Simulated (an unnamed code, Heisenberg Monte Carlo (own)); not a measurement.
**Two sublattices by hand: the ordering temperature of Ni4N**

Ni4N holds two kinds of magnetic site. Work out the mean-field ordering temperature by hand from the computed couplings, and check the program's value.

Calculated with the unnamed code; PBEsol; plane-wave spin-polarised DFT, collinear, PAW, exchange couplings from one run's states; PAW set soft_1.

In doubt: couplings from runs with rigid moments are approximate, which bears on exchange couplings and what follows from them.

### Step 1. Starting point

Symmetry: Pm-3m, No. 221, cubic system. Conventional cell: a = 3.715 Å, b = 3.715 Å, c = 3.715 Å, α = 90.00°, β = 90.00°, γ = 90.00°. Nearest to Ni lie 12 Ni at 2.63 Å. Nearest to Ni lie 2 N at 1.86 Å. N has 6 Ni at 1.86 Å nearest. Farther neighbours and most contacts between anions are not listed.

### Step 2. Given

input.yaml reads:

```yaml
crystal:
  lattice:
    - [3.715139, 0.0, 0.0]
    - [0.0, 3.715139, 0.0]
    - [0.0, 0.0, 3.715139]
  atoms:
    - { symbol: Ni, position: [0.0, 0.0, 0.0], spin: 0.7 }
    - { symbol: Ni, position: [0.5, 0.5, 0.0], spin: 0.2 }
    - { symbol: Ni, position: [0.5, 0.0, 0.5], spin: 0.2 }
    - { symbol: Ni, position: [0.0, 0.5, 0.5], spin: 0.2 }
    - { symbol: "N", position: [0.5, 0.5, 0.5] }
magnetization:
  spin_polarized: true
kpoints:
  mp_grid: { grid: [10, 10, 10] }
  band_path:
    path:
      - [0.0, 0.0, 0.0]
      - [0.0, 0.5, 0.0]
      - [0.5, 0.5, 0.0]
      - [0.0, 0.0, 0.0]
      - [0.5, 0.5, 0.5]
      - [0.0, 0.5, 0.0]
      - [0.5, 0.5, 0.5]
    npoints: 11
hamiltonian:
  xc: pbesol
  pseudopotentials: { kind: paw, paw: { folder: soft_1 }, xc_functional: pbe }
scf:
  occupations: { method: fermi_dirac, width: 0.1 }
  lower_state_search: "off"
output:
  write_bands: true
  eigenstates:
    nscf_kmesh: { grid: [10, 10, 10] }
    top_band: c78
    exchange_couplings: { magnetic: [{ species: Ni }] }
checkpoint:
  read: ground.run
```

The run is started by

```console
> dft run input.yaml --threads 4 --pin off --max-ram 8192MiB --backend cpu --events-out ev --progress --plain --runs-dir out
```

Numbers of over 12 decimals in the logs are rounded to 6 here.

The program printed:

```text
[...]
k-point 0 ↑: bands = [... 35 lower, 15.8024, 15.9440, 16.1781, 16.1781, 16.1781, 18.3131, 21.4475, 21.4475, ... 4 higher]
  k-point 1 ↑: bands = [... 35 lower, 15.7876, 15.9094, 16.0872, 16.0872, 16.1781, 18.3954, 20.8428, 21.5763, ... 4 higher]
  k-point 2 ↑: bands = [... 35 lower, 15.7244, 15.8340, 15.8517, 15.8517, 16.1783, 18.6103, 19.9694, 21.9116, ... 4 higher]
  k-point 55 ↓: bands = [... 35 lower, 16.0831, 16.0831, 16.0831, 16.5470, 16.5470, 18.2498, 18.2498, 18.2498, ... 4 higher]
[key lines of the parts left out:]
SCF converged after 2 iterations
Magnetization: 1.3671 μB (39.1836 up, 37.8164 down)
Free energy (F): -23598.263197 eV
Fermi energy:    16.423813 eV
```

Elapsed: 12 min, on 4 threads of Arm Neoverse V2, shared host; peak memory 2.6 GiB.

This run about the ferromagnetic state, at constrained moments, gave the couplings below, with E = −Σ J_ij e_i·e_j over ordered pairs of unit vectors. The magnetic atoms fall into two kinds: Ni(A) (Ni1) and Ni(B) (Ni2, Ni3 and Ni4). For one atom of each kind the table lists the shells whose term z × |J| reaches 5 % of the larger total from either end (a cut chosen so that the result stays within 4 % of the full sum); s is +1 for parallel and −1 for opposed moments in this state.

| from | to | distance (Å) | z | s | J (meV) | z s J (meV) |
| --- | --- | --- | --- | --- | --- | --- |
| Ni(A) | Ni(A) | 3.72 | 6 | +1 | 1.06 | 6.36 |
| Ni(A) | Ni(A) | 5.25 | 12 | +1 | 0.69 | 8.28 |
| Ni(A) | Ni(B) | 2.63 | 12 | +1 | 1.37 | 16.4 |
| Ni(A) | Ni(B) | 4.55 | 24 | +1 | -0.105 | -2.52 |
| Ni(B) | Ni(A) | 2.63 | 4 | +1 | 1.37 | 5.48 |
| Ni(B) | Ni(A) | 4.55 | 8 | +1 | -0.105 | -0.84 |
| Ni(B) | Ni(B) | 2.63 | 8 | +1 | 0.433 | 3.46 |

### Step 3. The molecular fields

Let m_A and m_B be the thermal means along each atom's own direction. Each pair counts twice, so an atom of kind a feels h_a = 2 Σ_b M_ab m_b, with M_ab the sum of z s J from a to the atoms of kind b. For classical unit spins m_a ≈ h_a/(3 k_BT) near the transition, so order sets in where k_BT = (2/3) λ, with λ the largest eigenvalue of M.

| M (meV) | to Ni(A) | to Ni(B) |
| --- | --- | --- |
| from Ni(A) | 14.64 | 13.92 |
| from Ni(B) | 4.640 | 3.464 |

λ = (M_AA + M_BB)/2 + √[((M_AA − M_BB)/2)² + M_AB M_BA] = 9.052 + √[(5.588)² + 64.59] = 18.8 meV, so T = 2 × 18.84 / (3 × 0.08617) = 146 K. The program, with all shells, gives 147 K.

### Step 4. What came out

```
largest eigenvalue of M               : 18.8 meV
mean-field temperature by hand        : 146 K
mean-field temperature of the program : 147 K
```

**Reading.** The 2 × 2 matrix gives a mean-field temperature of 146 K, 0.89 % from the program's value. The eigenvector has m_B/m_A = 0.30: just below the transition Ni(A) carries the larger order. With fluctuations the other estimates are 110 K by Tyablikov, 89.9 K by Monte Carlo (own code), smoothed heat-capacity peak and 121 K by its susceptibility peak.

Caveats: On simple test lattices, Monte Carlo cells of this size put the heat-capacity peak about 5 % under the transition. In sibling runs with other settings (the kind of rotation and strain; 7 of 7 at rigid moments) the mean-field temperature, where this order stays the lowest by its couplings, runs from 72.9 to 144 K. This exercise is set only for crystals whose listed pairs give the program's mean-field value within 4 %, so that agreement is no test of the method. Temperatures are for classical spins of fixed length. Moments collapsed or turned in other starts, so a Heisenberg model is a rough guide here. The cell is a computed entry of a database, at its computed volume; whether it is the phase that this substance takes at low temperature was not checked, so the results belong to this structure alone. The program's own search for lower states was off in the run that this rests on.

[Logs and program files are shortened in this print: banners, set-up blocks, solver, clock and traceback lines can be left out without a mark of their own.]

[Logs are printed without paths, hosts, clocks, repeated set-up lines and the standing remarks that a program may print on its own settings, such as how far it seeks lower states.]

[Hosts, paths, dates, database ids (printed as entryN), source tags and the programs' standing remarks are cut or masked in the printed files.]

[Where a cell is said to come from a database of computed structures, the database is the Materials Project.]
